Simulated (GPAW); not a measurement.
# CuBiSeO (P4/nmm): G0W0 on several meshes in GPAW

How does the mesh move the gap of CuBiSeO (P4/nmm)?

Calculated with GPAW 26.7.0; LDA and many-body steps on it, plane waves.

## Step 1: Starting point

Symmetry: P4/nmm, No. 129, tetragonal system. Conventional cell: a = 3.950 Å, b = 3.950 Å, c = 9.068 Å, α = 90.00°, β = 90.00°, γ = 90.00°. Cu has 4 Se at 2.52 Å and 4 Cu at 2.79 Å nearest. Nearest to Bi lie 4 O at 2.35 Å and 4 Se at 3.27 Å. Nearest to Se lie 4 Cu at 2.52 Å and 4 Bi at 3.27 Å. Nearest to O lie 4 Bi at 2.35 Å. Farther neighbours and most contacts between anions are not listed.

Coordinates:

```xyz
8
Lattice="3.9497 0.0000 0.0000 0.0000 3.9497 0.0000 0.0000 0.0000 9.0675" Properties=species:S:1:pos:R:3 pbc="T T T"
Cu    0.0000    0.0000    4.5338
Cu    1.9749    1.9749    4.5338
Bi    0.0000    1.9749    7.7997
Bi    1.9749    0.0000    1.2678
Se    1.9749    0.0000    6.1008
Se    0.0000    1.9749    2.9667
O     1.9749    1.9749    0.0000
O     0.0000    0.0000    0.0000
```

The cell and positions are those that the Materials Project relaxed with its own functionals (PBE, PBE+U or r2SCAN), kept fixed. Spin-orbit coupling is left out unless a step names it.

## Step 2: Empty states on the mesh, 4×4×2 mesh, 918 bands

This step: GPAW 26.7.0; DFT, LDA, plane waves, PAW.

The sums over transitions need many empty states on a uniform mesh; this step solves for them.

run.py reads:

```python
import json
import numpy as np
from gpaw.mpi import world
from gpaw import GPAW

calc = GPAW('gs.gpw').fixed_density(kpts={'size': (4, 4, 2), 'gamma': True},
    parallel={'domain': 1, 'band': 1},
    txt='nscf.txt')
calc.diagonalize_full_hamiltonian(nbands=918)
calc.write('full.gpw', mode='all')
res = {}
kpts = calc.get_ibz_k_points()
res['kpts'] = kpts
res['eigenvalues'] = [calc.get_eigenvalues(kpt=k) for k in range(len(kpts))]
res['n_electrons'] = calc.get_number_of_electrons()

if world.rank == 0:
    with open('result.json', 'w') as f:
        json.dump(res, f, default=lambda x: x.tolist())
```

Command:

```bash
> mpirun -n 4 gpaw python run.py
```

Numbers of over 12 decimals in the logs are rounded to 6 here.

The log of the run:

```text
Diagonalizing LCAO Hamiltonian
Converting LCAO to pw mode
convergence criteria:
- Maximum integral of absolute [eigenst]ate change: 4e-08 eV^2 / valence electron
maximum number of iterations: 100

SCF iterations
|iter     |     time |      energy | eigst |  dens |
|iter:   1|  |             | +0.69 |       |
|iter:   2|  |             | -0.42 |       |
|iter:   3|  |             | -1.32 |       |
[...]
|iter:  12|  |             | -6.56 |       |
|iter:  13|  |             | -7.04 |       |
|iter:  14|  |             | -7.45c|       |
SCF steps: 14
  __  _  _
 | _ |_)|_||  |
 |__||  | ||/\| - 26.7.0

Input parameters:
  mode=PW(ecut=600.0),
  convergence={'density': 1e-06, 'bands': -3},
  gpts=array([24, 24, 54]),
  kpts=MonkhorstPack(size=(4, 4, 2), gamma=True),
  maxiter=100,
  nbands=48,
  occupations=Occupations(name='fermi-dirac', width=0.001, fixmagmom=False),
  parallel={'domain': 1, 'band': 1},
  xc=XC(name='LDA')
Matrix size: 4740x4740
# Writing to full.gpw (mode='all')
  [... matrices ...]

timing:  # [seconds]
  Total: 189.700  # ━━━━━━━━━━━━━━━━━━━━━━━━━━━━━━━━━━━━━━━━━━━━━━━━━━━━━━━━━
```

Elapsed: 3.4 min, on 4 MPI ranks of Intel Xeon Platinum 8488C (Sapphire Rapids), shared host; peak memory 8.6 GiB.

Numbers from this step:

```
gap                                                           : 0.1333 eV
k of the valence top                                          : 0.25, 0, 0.5
k of the conduction bottom                                    : 0, 0, 0.5
least direct gap                                              : 0.1734 eV
k points computed                                             : 12
lowest point of the top converged band, above the valence top : 182.0943 eV
```

On this mesh the gap is 0.133 eV.

## Step 3: 4×4×2

Now the one-shot GW correction: screening in the RPA, then the self-energy of the levels asked for.

This step: G0W0 on LDA, plane waves, PAW.

run.py reads:

```python
import json
import numpy as np
from gpaw.mpi import world
from gpaw.response.g0w0 import G0W0

gw = G0W0('full.gpw',
    filename='gw',
    kpts=[0, 1, 3],
    bands=(36, 40),
    ecut=60,
    nbands=149,
    integrate_gamma='WS',
    ppa=True)
gw.calculate()
res = {mode: {k: v for k, v in r.items() if k != 'sigma_eskwn'}
       for mode, r in gw.all_results.items()}

if world.rank == 0:
    with open('result.json', 'w') as f:
        json.dump(res, f, default=lambda x: x.tolist())
```

Command:

```bash
> mpirun -n 4 gpaw python run.py
```

The log of the run:

```text
Using integrator: PointIntegrator
FrequencyGridDescriptor(from 0.000+0.000j to 0.000+27.211j eV, 2 points)
Nonperiodic BCs:  [False False False]
Using integrator: PointIntegrator
FrequencyGridDescriptor(from 0.000+0.000j to 0.000+27.211j eV, 2 points)
Nonperiodic BCs:  [False False False]
  ___  _ _ _
 |   || | | |
 | | || | | |
 |__ ||_____|
 |___|

BZ k-points: Symmetries present (total): 8

  [... matrices ...]
32 k-points: 4 x 4 x 2 Monkhorst-Pack grid + [1/8,1/8,1/4]
12 k-points in the irreducible part of the Brillouin zone
       k-points in crystal coordinates                weights
   0:     0.00000000    0.00000000    0.00000000          1/32
   1:     0.00000000    0.00000000    0.50000000          1/32
   2:     0.25000000    0.00000000    0.00000000          4/32
   3:     0.25000000    0.00000000    0.50000000          4/32
   4:     0.25000000    0.25000000    0.00000000          4/32
   5:     0.25000000    0.25000000    0.50000000          4/32
   6:     0.50000000    0.00000000    0.00000000          2/32
   7:     0.50000000    0.00000000    0.50000000          2/32
   8:     0.50000000    0.25000000    0.00000000          4/32
   9:     0.50000000    0.25000000    0.50000000          4/32
          ...
  11:     0.50000000    0.50000000    0.50000000          1/32

Distributing spins, k-points and bands (1 x 3 x 4) over 4 processes
Number of blocks: 1

Quasi particle states:
k-points (IBZ indices): [0, 1, 3]
Band range: (36, 40)
  [... matrices ...]
Computational parameters:
Plane wave cut-off: 60 eV
Number of bands: 149
Coulomb cutoff: None
Broadening: 0.1 eV

fxc modes: GW
Kernel: RPA
Using Godby-Needs plasmon-pole approximation:
  Fitting energy: i*E0, E0 = 1.000 Hartree
Summing all q:

Calculating screened Coulomb potential
No Coulomb truncation
FrequencyGridDescriptor(from 0.000+0.000j to 0.000+27.211j eV, 2 points)
Removing empty qpoint cache files...

Calculating chi0 body with:
    Ground state adapter containing:
    Number of spins: 1
    Number of kpoints: 32
    Number of irreducible kpoints: 12
    Number of completely occupied states: 38
    Number of partially occupied states: 38
    Occupied states memory: 18.03515625 M / cpu

    Linear response parametrization:
    q_c: [0.0, 0.0, 0.0]
    Number of frequency points: 2
    Planewave cutoff: 60.0
    Number of bands: 149
    Number of planewaves: 159
    Broadening (eta): 1e-06
    comm.size: 4
    kncomm.size: 4
    blockcomm.size: 1

    Memory estimate of potentially large arrays:
        chi0_wGG: 0.771515 M / cpu
Integrating chi0 body.

Symmetries of q_c:
    Direct symmetries (Uq -> q): 8
    Indirect symmetries (TUq -> q): 8
In total 16 allowed symmetries.

  [... matrices ...]
12 groups of equivalent kpoints. 62.5% reduction.

Integral kind: response function
Integrating chi0 head and wings.

Symmetries of q_c:
    Direct symmetries (Uq -> q): 8
    Indirect symmetries (TUq -> q): 8
In total 16 allowed symmetries.

  [... matrices ...]
12 groups of equivalent kpoints. 62.5% reduction.

Integral kind: response function wings

Calculating chi0 body with:
    Ground state adapter containing:
    Number of spins: 1
    Number of kpoints: 32
    Number of irreducible kpoints: 12
    Number of completely occupied states: 38
    Number of partially occupied states: 38
    Occupied states memory: 18.03515625 M / cpu

    Linear response parametrization:
[... the further q-points ...]

Results:
f:      Occupation numbers
eps:     KS-eigenvalues [eV]
vxc:     KS vxc [eV]
exx:     Exact exchange [eV]
sigma:   Self-energies [eV]
dsigma:  Self-energy derivatives
Z:       Renormalization factors
qp:      QP-energies [eV]

k-point 0 (0): (0.000, 0.000, 0.000)                GW
band       f     eps     vxc     exx   sigma  dsigma       Z      qp
                                                                   GW
  36   1.000   6.867 -25.246 -29.460   4.252  -0.328   0.753   6.895
  37   1.000   6.867 -25.246 -29.460   4.252  -0.328   0.753   6.895
  38   0.000   7.473 -15.596 -11.773  -2.873  -0.243   0.805   8.237
  39   0.000   8.106 -14.825 -10.802  -2.965  -0.245   0.803   8.957

k-point 1 (1): (0.000, 0.000, 0.500)                GW
band       f     eps     vxc     exx   sigma  dsigma       Z      qp
                                                                   GW
  36   1.000   7.202 -26.128 -30.462   4.371  -0.328   0.753   7.230
  37   1.000   7.202 -26.128 -30.462   4.371  -0.328   0.753   7.230
[...]
k-point 2 (3): (0.250, 0.000, 0.500)                GW
band       f     eps     vxc     exx   sigma  dsigma       Z      qp
                                                                   GW
[...]
37   1.000   7.243 -26.068 -30.397   4.366  -0.327   0.754   7.270
  38   0.000   8.769 -15.525 -11.275  -3.091  -0.257   0.796   9.691
  39   0.000   9.050 -17.641 -13.607  -2.861  -0.265   0.790   9.977
```

Run time: 2.1 min. Hardware: 4 MPI ranks; peak memory 3.1 GiB; 8.4 min of CPU time.

This step gave:

```
G0W0 gap on the points computed              : 0.9533 eV
least direct G0W0 gap on the computed points : 0.9930 eV
Z at the valence top                         : 0.7538
Z at the conduction bottom                   : 0.7920
starting gap on the mesh                     : 0.1333 eV
k of the valence top                         : 0.25, 0, 0.5
k of the conduction bottom                   : 0, 0, 0.5
```

The gap on the mesh goes from 0.13 eV to 0.95 eV, a correction of +0.82 eV.

## Step 4: Empty states on the mesh, 6×6×4 mesh, 159 bands

This step: DFT, LDA, plane waves, PAW.

run.py reads:

```python
import json
import numpy as np
from gpaw.mpi import world
from gpaw import GPAW

calc = GPAW('gs.gpw').fixed_density(kpts={'size': (6, 6, 4), 'gamma': True},
    nbands=185,
    convergence={'bands': 159},
    txt='nscf.txt')
calc.write('full.gpw', mode='all')
res = {}
kpts = calc.get_ibz_k_points()
res['kpts'] = kpts
res['eigenvalues'] = [calc.get_eigenvalues(kpt=k) for k in range(len(kpts))]
res['n_electrons'] = calc.get_number_of_electrons()

if world.rank == 0:
    with open('result.json', 'w') as f:
        json.dump(res, f, default=lambda x: x.tolist())
```

Command:

```bash
> mpirun -n 4 gpaw python run.py
```

The log of the run:

```text
Diagonalizing LCAO Hamiltonian
Converting LCAO to pw mode
convergence criteria:
- Maximum integral of absolute [eigenst]ate change: 4e-08 eV^2 / valence electron
maximum number of iterations: 100

SCF iterations
|iter     |     time |      energy | eigst |  dens |
|iter:   1|  |             | +3.91 |       |
|iter:   2|  |             | +2.58 |       |
|iter:   3|  |             | +1.55 |       |
[...]
|iter:  13|  |             | -6.64 |       |
|iter:  14|  |             | -7.06 |       |
|iter:  15|  |             | -7.55c|       |
SCF steps: 15
  __  _  _
 | _ |_)|_||  |
 |__||  | ||/\| - 26.7.0

Input parameters:
  mode=PW(ecut=600.0),
  convergence={'bands': 159},
  gpts=array([24, 24, 54]),
  kpts=MonkhorstPack(size=(6, 6, 4), gamma=True),
  maxiter=100,
  nbands=185,
  occupations=Occupations(name='fermi-dirac', width=0.001, fixmagmom=False),
  parallel={},
  xc=XC(name='LDA')
# Writing to full.gpw (mode='all')
  [... matrices ...]

timing:  # [seconds]
  Total: 0.209  # ━━━━━━━━━━━━━━━━━━━━━━━━━━━━━━━━━━━━━━━━━━━━━━━━━━━━━━━━━━━
```

It took 2.5 min on 4 MPI ranks; peak memory 1.6 GiB.

Numbers from this step:

- gap: 0.1470 eV
- k of the valence top: 0.3333, 0, 0.5
- k of the conduction bottom: 0, 0, 0.5
- least direct gap: 0.1734 eV
- k points computed: 30
- lowest point of the top converged band, above the valence top: 43.58 eV

On this mesh the gap is 0.147 eV.

## Step 5: 6×6×4

This step: G0W0 on LDA, plane waves, PAW.

run.py reads:

```python
import json
import numpy as np
from gpaw.mpi import world
from gpaw.response.g0w0 import G0W0

gw = G0W0('full.gpw',
    filename='gw',
    kpts=[0, 2, 11],
    bands=(36, 40),
    ecut=60,
    nbands=149,
    integrate_gamma='WS',
    ppa=True)
gw.calculate()
res = {mode: {k: v for k, v in r.items() if k != 'sigma_eskwn'}
       for mode, r in gw.all_results.items()}

if world.rank == 0:
    with open('result.json', 'w') as f:
        json.dump(res, f, default=lambda x: x.tolist())
```

Command:

```bash
> mpirun -n 4 gpaw python run.py
```

The log of the run:

```text
Using integrator: PointIntegrator
FrequencyGridDescriptor(from 0.000+0.000j to 0.000+27.211j eV, 2 points)
Nonperiodic BCs:  [False False False]
Using integrator: PointIntegrator
FrequencyGridDescriptor(from 0.000+0.000j to 0.000+27.211j eV, 2 points)
Nonperiodic BCs:  [False False False]
  ___  _ _ _
 |   || | | |
 | | || | | |
 |__ ||_____|
 |___|

BZ k-points: Symmetries present (total): 8

  [... matrices ...]
144 k-points: 6 x 6 x 4 Monkhorst-Pack grid + [1/12,1/12,1/8]
30 k-points in the irreducible part of the Brillouin zone
       k-points in crystal coordinates                weights
   0:     0.00000000    0.00000000    0.00000000          1/144
   1:     0.00000000    0.00000000    0.25000000          2/144
   2:     0.00000000    0.00000000    0.50000000          1/144
[...]
9:     0.33333333    0.00000000    0.00000000          4/144
          ...
  29:     0.50000000    0.50000000    0.50000000          1/144

Distributing spins, k-points and bands (1 x 3 x 4) over 4 processes
Number of blocks: 1

Quasi particle states:
k-points (IBZ indices): [0, 2, 11]
Band range: (36, 40)
  [... matrices ...]
Computational parameters:
Plane wave cut-off: 60 eV
Number of bands: 149
Coulomb cutoff: None
Broadening: 0.1 eV

fxc modes: GW
Kernel: RPA
Using Godby-Needs plasmon-pole approximation:
  Fitting energy: i*E0, E0 = 1.000 Hartree
Summing all q:

Calculating screened Coulomb potential
No Coulomb truncation
FrequencyGridDescriptor(from 0.000+0.000j to 0.000+27.211j eV, 2 points)
Removing empty qpoint cache files...

Calculating chi0 body with:
    Ground state adapter containing:
    Number of spins: 1
    Number of kpoints: 144
    Number of irreducible kpoints: 30
    Number of completely occupied states: 38
[...]
comm.size: 4
    kncomm.size: 4
    blockcomm.size: 1

    Memory estimate of potentially large arrays:
        chi0_wGG: 0.771515 M / cpu
Integrating chi0 body.

Symmetries of q_c:
    Direct symmetries (Uq -> q): 8
    Indirect symmetries (TUq -> q): 8
In total 16 allowed symmetries.

  [... matrices ...]
30 groups of equivalent kpoints. 79.166667% reduction.

Integral kind: response function
Integrating chi0 head and wings.

Symmetries of q_c:
    Direct symmetries (Uq -> q): 8
    Indirect symmetries (TUq -> q): 8
In total 16 allowed symmetries.

  [... matrices ...]
30 groups of equivalent kpoints. 79.166667% reduction.

Integral kind: response function wings

Calculating chi0 body with:
    Ground state adapter containing:
    Number of spins: 1
    Number of kpoints: 144
    Number of irreducible kpoints: 30
    Number of completely occupied states: 38
    Number of partially occupied states: 38
[... the further q-points ...]

Results:
f:      Occupation numbers
eps:     KS-eigenvalues [eV]
vxc:     KS vxc [eV]
exx:     Exact exchange [eV]
sigma:   Self-energies [eV]
dsigma:  Self-energy derivatives
Z:       Renormalization factors
qp:      QP-energies [eV]

k-point 0 (0): (0.000, 0.000, 0.000)                GW
band       f     eps     vxc     exx   sigma  dsigma       Z      qp
                                                                   GW
  36   1.000   6.867 -25.246 -29.340   4.127  -0.326   0.754   6.892
  37   1.000   6.867 -25.246 -29.340   4.127  -0.326   0.754   6.892
  38   0.000   7.473 -15.596 -11.985  -2.663  -0.240   0.807   8.238
[...]
k-point 1 (2): (0.000, 0.000, 0.500)                GW
band       f     eps     vxc     exx   sigma  dsigma       Z      qp
                                                                   GW
[...]
k-point 2 (11): (0.333, 0.000, 0.500)                GW
band       f     eps     vxc     exx   sigma  dsigma       Z      qp
                                                                   GW
[...]
38   0.000   8.774 -16.086 -12.120  -2.852  -0.257   0.795   9.660
  39   0.000   9.446 -16.437 -11.980  -3.129  -0.261   0.793  10.499
```

Run time: 15 min. Hardware: 4 MPI ranks; peak memory 5.1 GiB.

This step gave:

```yaml
g0w0_gap_on_the_points_computed: 0.9832 eV
least_direct_g0w0_gap_on_the_computed_points: 1.000 eV
z_at_the_valence_top: 0.7549
z_at_the_conduction_bottom: 0.7936
starting_gap_on_the_mesh: 0.1470 eV
k_of_the_valence_top: 0.3333, 0, 0.5
k_of_the_conduction_bottom: 0, 0, 0.5
```

Against G0W0 in GPAW (4×4×2 mesh, 149 bands, screening to 60 eV, Godby-Needs plasmon pole), the gap moves by +0.030 eV.

## Step 6: The runs together

Times are wall times on 4 MPI ranks of Intel Xeon Platinum 8488C (Sapphire Rapids), shared host, good to a factor of about two.

```
  run   mesh  bands  screening cutoff (eV)  DFT gap (eV)  gap on the mesh (eV)  direct (eV)     time
4×4×2  4×4×2    149                     60         0.133                 0.953        0.993  2.1 min
6×6×4  6×6×4    149                     60         0.147                 0.983        1.000   15 min
```

## Step 7: Outcome

| Item | Value |
| --- | --- |
| 4×4×2 | 0.953 eV |
| 6×6×4 | 0.983 eV |
| known limits | not at the basis limit; model gap, bands may invert with spin-orbit coupling; d shell near the gap, gap tends to lie low; no spin-orbit coupling; coarse k mesh |

**Reading.** 6×6×4: +0.030 eV against 4×4×2, +0.014 eV of it in the start. Bands and cutoff are finite, so the gap is not at the basis limit. The miss can reach some tenths of an eV and take either sign; the mesh is an error of its own. These stock PAW sets were not made for GW; the filled d or f shell of Se lies in the frozen core, which bears on start and correction. In the G0W0 runs levels were corrected at 3 k points alone, so a gap called «on the mesh» is the least over those, and an edge elsewhere would be missed. The 4×4×2 mesh is coarse for this cell, which bears on the long-range parts of exchange and screening. Where an edge is built on 6p states of lead, bismuth or thallium, scalar-relativistic gaps usually stand too wide, by a few tenths to over one eV. With atoms this heavy and so narrow a gap, spin-orbit coupling can invert the bands. These scalar-relativistic gaps are then model values, not to be set against experiment, and a spin-orbit change taken from DFT can't simply be added. A d shell, filled or nearly so, lies near the gap. One-shot GW converges very slowly in bands there, not always from below, and on a semilocal start the gap tends to come out low; starts rich in exact exchange can overshoot instead.

[Paths, hosts, dates, memory and timing lines, banners, echoed tables and standing remarks are left out of the program output.]

[Logs are printed without paths, hosts, clocks, repeated set-up lines and the standing remarks that a program may print on its own settings, such as how far it seeks lower states.]

[Runs of the session that timed out or met a known fault of the program may be left out.]

[Hosts, paths, dates, database ids (printed as entryN), source tags and the programs' standing remarks are cut or masked in the printed files.]
